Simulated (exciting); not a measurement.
Consider SrHfO3, space group I4/mcm.

```xyz
10
Lattice="-2.8640 2.8640 4.1329 2.8640 -2.8640 4.1329 2.8640 2.8640 -4.1329" Properties=species:S:1:pos:R:3 pbc="T T T"
Hf    0.0000    0.0000    0.0000
Hf    0.0000    0.0000    4.1329
Sr    0.0000    2.8640    2.0665
Sr    2.8640    0.0000    2.0665
O     0.0000    0.0000    2.0665
O     0.0000    0.0000    6.1994
O     1.7275   -1.1365    4.1329
O     1.1365    1.7275    4.1329
O     1.7275    1.1365    0.0000
O     1.1365    4.0005    0.0000
```

Absorber: atom 7, with 2 Hf at 2.07 Å (bent, 157°, site symmetry m2m). Method: exciting, all-electron LAPW+lo, LDA, exchange and screened direct term (singlet BSE), 2×2×3 shifted k points, 65 conduction bands, |G+q| up to 3 bohr⁻¹, full RPA screening with nempty = 101, Lorentzian half width 0.45 eV.

**Question.** Predict the O K near-edge structure at this level.

Bound core exciton? Undecided on this mesh: the first bright state (over 5 % of the brightest) lies at -0.02 eV from the Kohn–Sham onset and at -0.25 eV from the lowest bare transition of its own mesh; weaker or dark states reach down to -0.67 eV. Maxima (height): 0.0 eV (1.18), 2.8 eV (0.51), 5.2 eV (0.63), 6.8 eV (0.41), 8.2 eV (0.45) and 14.3 eV (0.19).

Energy from the Kohn–Sham onset, core level to the lowest empty state found on the meshes used; Im ε in relative units:

```csv
E (eV),Im ε
-4.0,0.02
-3.5,0.03
-3.0,0.04
-2.5,0.05
-2.0,0.08
-1.5,0.12
-1.0,0.22
-0.5,0.53
0.0,1.15
0.5,0.82
1.0,0.56
1.5,0.50
2.0,0.49
2.5,0.49
3.0,0.50
3.5,0.46
4.0,0.47
4.5,0.51
5.0,0.61
5.5,0.55
6.0,0.41
6.5,0.40
7.0,0.40
7.5,0.32
8.0,0.42
8.5,0.40
9.0,0.32
9.5,0.31
10.0,0.29
10.5,0.23
11.0,0.18
11.5,0.15
12.0,0.14
12.5,0.14
13.0,0.14
13.5,0.15
14.0,0.18
14.5,0.18
15.0,0.14
15.5,0.14
16.0,0.16
16.5,0.14
17.0,0.11
17.5,0.11
18.0,0.11
18.5,0.10
19.0,0.10
19.5,0.11
20.0,0.13
20.5,0.13
21.0,0.14
21.5,0.15
22.0,0.13
22.5,0.11
```

A mesh of 12 points doesn't converge binding energies, and fine structure above the first lines is partly noise of the mesh. Exchange and the short-range direct term aren't converged in the kernel cutoff. The zero comes from the unshifted 3×3×4 ground-state mesh; it is exact only where the band minimum lies on that mesh. The structure is a Materials Project entry, computed there, and may be a hypothetical form.

Measured cost of this study's runs, whether or not they are used above (exciting, LDA, LAPW, SrHfO3, 10 atoms), on shared hosts:

| run | k-mesh | empty bands | hardware | runs | wall time |
| --- | --- | --- | --- | --- | --- |
| SCF | 3×3×4 | – | 2 MPI ranks of Intel Xeon at 2.50GHz (Skylake/Cascade Lake) | 2 | 9.5 to 14 min each |
| core-level BSE | 2×2×3 | 65 | 2 MPI ranks of Intel Xeon at 2.50GHz (Skylake/Cascade Lake) | 1 | 45 min |
| core-level BSE, from stored matrix elements | 2×2×3 | 65 | 2 MPI ranks of Intel Xeon at 2.50GHz (Skylake/Cascade Lake) | 1 | 31 min |
| independent-particle core spectrum, from stored matrix elements | 2×2×3 | 65 | 2 threads of Intel Xeon at 2.50GHz (Skylake/Cascade Lake) | 1 | 6 s |
| core-level BSE without the direct term, from stored matrix elements | 2×2×3 | 65 | 2 threads of Intel Xeon at 2.50GHz (Skylake/Cascade Lake) | 1 | 14 s |
| core-level BSE without exchange, from stored matrix elements | 2×2×3 | 65 | 2 threads of Intel Xeon at 2.50GHz (Skylake/Cascade Lake) | 1 | 14 s |
| core-level BSE (altered settings) | 2×2×3 | 65 | 2 MPI ranks of Intel Xeon at 2.50GHz (Skylake/Cascade Lake) | 1 | 24 min |
| SCF (altered settings) | 3×3×4 | – | 2 MPI ranks of Intel Xeon at 2.50GHz (Skylake/Cascade Lake) | 1 | 15 min |
| core-level BSE (altered settings) | 1×1×2 | 65 | 2 MPI ranks of Intel Xeon at 2.50GHz (Skylake/Cascade Lake) | 1 | 7.1 min |

Each time is that of one step. Some steps read the files of earlier runs, which need not all be listed here.

[Banner, clock and machine lines of the logs are left out without a mark of their own.]

[Logs are printed without paths, hosts, clocks, repeated set-up lines and the standing remarks that a program may print on its own settings, such as how far it seeks lower states.]

[Hosts, paths, dates, database ids (printed as entryN), source tags and the programs' standing remarks are cut or masked in the printed files.]
